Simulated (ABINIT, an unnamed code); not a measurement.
# A GW run on GeS2 (P4_2/nmc) in ABINIT, with inputs changed

A base run on GeS2 (P4_2/nmc), then changed inputs.

Main program and level: ABINIT 10.8.3; LDA and many-body steps on it, plane waves.

Report form: the programs' logs are mostly left out.

## 1. The starting structure

It takes space group P4_2/nmc (No. 137, tetragonal). The conventional cell has a = 3.487 Å, b = 3.487 Å, c = 11.380 Å, α = 90.00°, β = 90.00°, γ = 90.00°. Ge has 4 S at 2.24 Å nearest. Nearest to S lie 2 Ge at 2.24 Å. Farther neighbours and most contacts between anions are not listed.

The cell and positions are those that the Materials Project relaxed with its own functionals (PBE, PBE+U or r2SCAN), kept fixed.

## 2. Screening, 4×4×1 mesh, 136 bands, screening to 141.5 eV

This step: ABINIT 10.8.3; RPA screening on LDA, plane waves, norm-conserving pseudopotentials.

The RPA dielectric matrix is built and inverted for each q.

The input, run.abi:

```
acell 3*1.0 Angstrom
rprim 
  3.487349550000 0.000000000000 0.000000000000
  0.000000000000 3.487349550000 0.000000000000
  0.000000000000 0.000000000000 11.380426210000
ntypat 2
znucl 32 16
natom 6
typat 1 1 2 2 2 2
xred 
  0.000000000000 0.000000000000 0.500000000000
  0.500000000000 0.500000000000 -0.000000000000
  0.000000000000 0.500000000000 0.876543660000
  0.000000000000 0.500000000000 0.376543660000
  0.500000000000 0.000000000000 0.623456340000
  0.500000000000 0.000000000000 0.123456340000
pp_dirpath "pseudos"
pseudos "Ge.upf, S.upf"
ecut 56
ngkpt 4 4 1
nshiftk 1
shiftk 0 0 0
kptopt 1
chksymbreak 0
istwfk *1
occopt 1
irdwfk 1
optdriver 3
nband 136
ecuteps 5.2
inclvkb 2
awtr 1
symchi 1
indata_prefix "in"
outdata_prefix "out"
tmpdata_prefix "tmp"
```

Started as:

```bash
$ OMP_NUM_THREADS=1 mpirun -n 4 abinit run.abi > log
```

The job ended after 2.6 min (4 MPI ranks of Arm Neoverse V2, shared host; peak memory 3.2 GiB).

This step gave:

* ε∞ with local fields, on this mesh, along the program's q direction: 8.505
* the same without local fields: 9.882
* plasma frequency: 26.03 eV
* plane waves in the screening matrix: 547

Local fields lower ε∞ by 14 %. On a Γ-centred mesh this coarse the value itself is usually too large, while a short band sum pulls it down.

## 3. Base

The self-energy is evaluated for the states that the input lists, and the levels follow from it, in one-shot runs by the linearised quasiparticle equation.

This step: G0W0 on LDA, plane waves, norm-conserving pseudopotentials.

Edit run.abi of step 2 so:

```diff
@@ -27,8 +27,17 @@
 irdwfk 1
-optdriver 3
+optdriver 4
 nband 136
+gwcalctyp 0
+ecutsigx 56
+symsigma 1
+nkptgw 2
+kptgw 
+  0.5000000000 0.0000000000 0.0000000000
+  0.0000000000 0.0000000000 0.0000000000
+bdgw 
+  33 36
+  33 36
 ecuteps 5.2
-inclvkb 2
-awtr 1
-symchi 1
+irdscr 1
+ppmodel 1
 indata_prefix "in"
```

Run time: 32 s. Hardware: 4 MPI ranks; peak memory 2.6 GiB; 2.1 min of CPU time.

This step gave:

| Property | Result |
| --- | --- |
| G0W0 gap on the points computed | 2.509 eV |
| starting gap on the mesh | 0.8966 eV |
| k of the valence top | 0.5, 0, 0 |
| k of the conduction bottom | 0, 0, 0 |
| Z at the valence top | 0.767 |
| Z at the conduction bottom | 0.793 |
| least direct G0W0 gap on the computed points | 2.716 eV |

The gap on the mesh goes from 0.90 eV to 2.51 eV, a correction of +1.61 eV.

## 4. Broadening of the poles

Edit run.abi of step 3 so:

```diff
@@ -42,2 +42,3 @@
 ppmodel 1
+zcut 0.5 eV
 indata_prefix "in"
```

Elapsed: 32 s, on 4 MPI ranks; peak memory 2.5 GiB; 2.1 min of CPU time.

Numbers from this step:

- G0W0 gap on the points computed: 2.509 eV
- starting gap on the mesh: 0.8966 eV
- k of the valence top: 0.5, 0, 0
- k of the conduction bottom: 0, 0, 0
- Z at the valence top: 0.767
- Z at the conduction bottom: 0.793
- least direct G0W0 gap on the computed points: 2.716 eV

Against G0W0 in ABINIT (4×4×1 mesh, 136 bands, screening to 141.5 eV, Godby-Needs plasmon pole), the gap moves by +0.000 eV.

## 5. Another k mesh than the file's

Edit run.abi of step 4 so:

```diff
@@ -19,3 +19,3 @@
 ecut 56
-ngkpt 4 4 1
+ngkpt 5 5 2
 nshiftk 1
@@ -42,3 +42,2 @@
 ppmodel 1
-zcut 0.5 eV
 indata_prefix "in"
```

Run time: 3.3 s. Hardware: 4 MPI ranks; peak memory 0.2 GiB.

The run stopped with an error after 3.3 s.

The program's words: Cannot continue, basic dimensions/parameters reported in the header do not agree with input file. Check consistency between the content of the WFK external file and the input file.

The fault put into this input: another k mesh than the file's.

## 6. Side by side

Times are wall times on 4 MPI ranks of Arm Neoverse V2, shared host, good to a factor of about two. A run's time includes the screening step that it read.

```tsv
run	mesh	bands	screening cutoff (eV)	DFT gap (eV)	gap on the mesh (eV)	direct (eV)	ε∞ used	time
base	4×4×1	136	141.5	0.897	2.509	2.716	8.51	3.1 min
broadening of the poles	4×4×1	136	141.5	0.897	2.509	2.716	8.51	3.1 min
```

## 7. Summary of results

```
base                    : 2.509 eV
broadening of the poles : 2.509 eV
known limits            : not at the basis limit; no spin-orbit coupling; coarse k mesh
```

Broadening of the poles: no change against base (keys changed: zcut). Bands and cutoff are finite, so the gap is not at the basis limit. The miss can reach some tenths of an eV and take either sign; the mesh is an error of its own. In the G0W0 runs levels were corrected at 2 k points alone, so a gap called «on the mesh» is the least over those, and an edge elsewhere would be missed. The 4×4×1 mesh is coarse for this cell, which bears on the long-range parts of exchange and screening. The many-body steps are scalar-relativistic: spin-orbit coupling is not in them.

[Paths, hosts, dates, memory and timing lines, banners, echoed tables and standing remarks are left out of the program output.]

[Logs are printed without paths, hosts, clocks, repeated set-up lines and the standing remarks that a program may print on its own settings, such as how far it seeks lower states.]

[Runs of the session that timed out or met a known fault of the program may be left out.]

[Hosts, paths, dates, database ids (printed as entryN), source tags and the programs' standing remarks are cut or masked in the printed files.]

[G0W0 gaps are taken among the corrected bands and points alone; a level outside them can change the order at an edge.]

[Where the unnamed code stands beside ABINIT at settings called matched, ABINIT's density can come from a denser mesh and the files from another edition; pairs whose starting gaps differed by over 0.03 eV were left out, so agreement reads better than it is.]
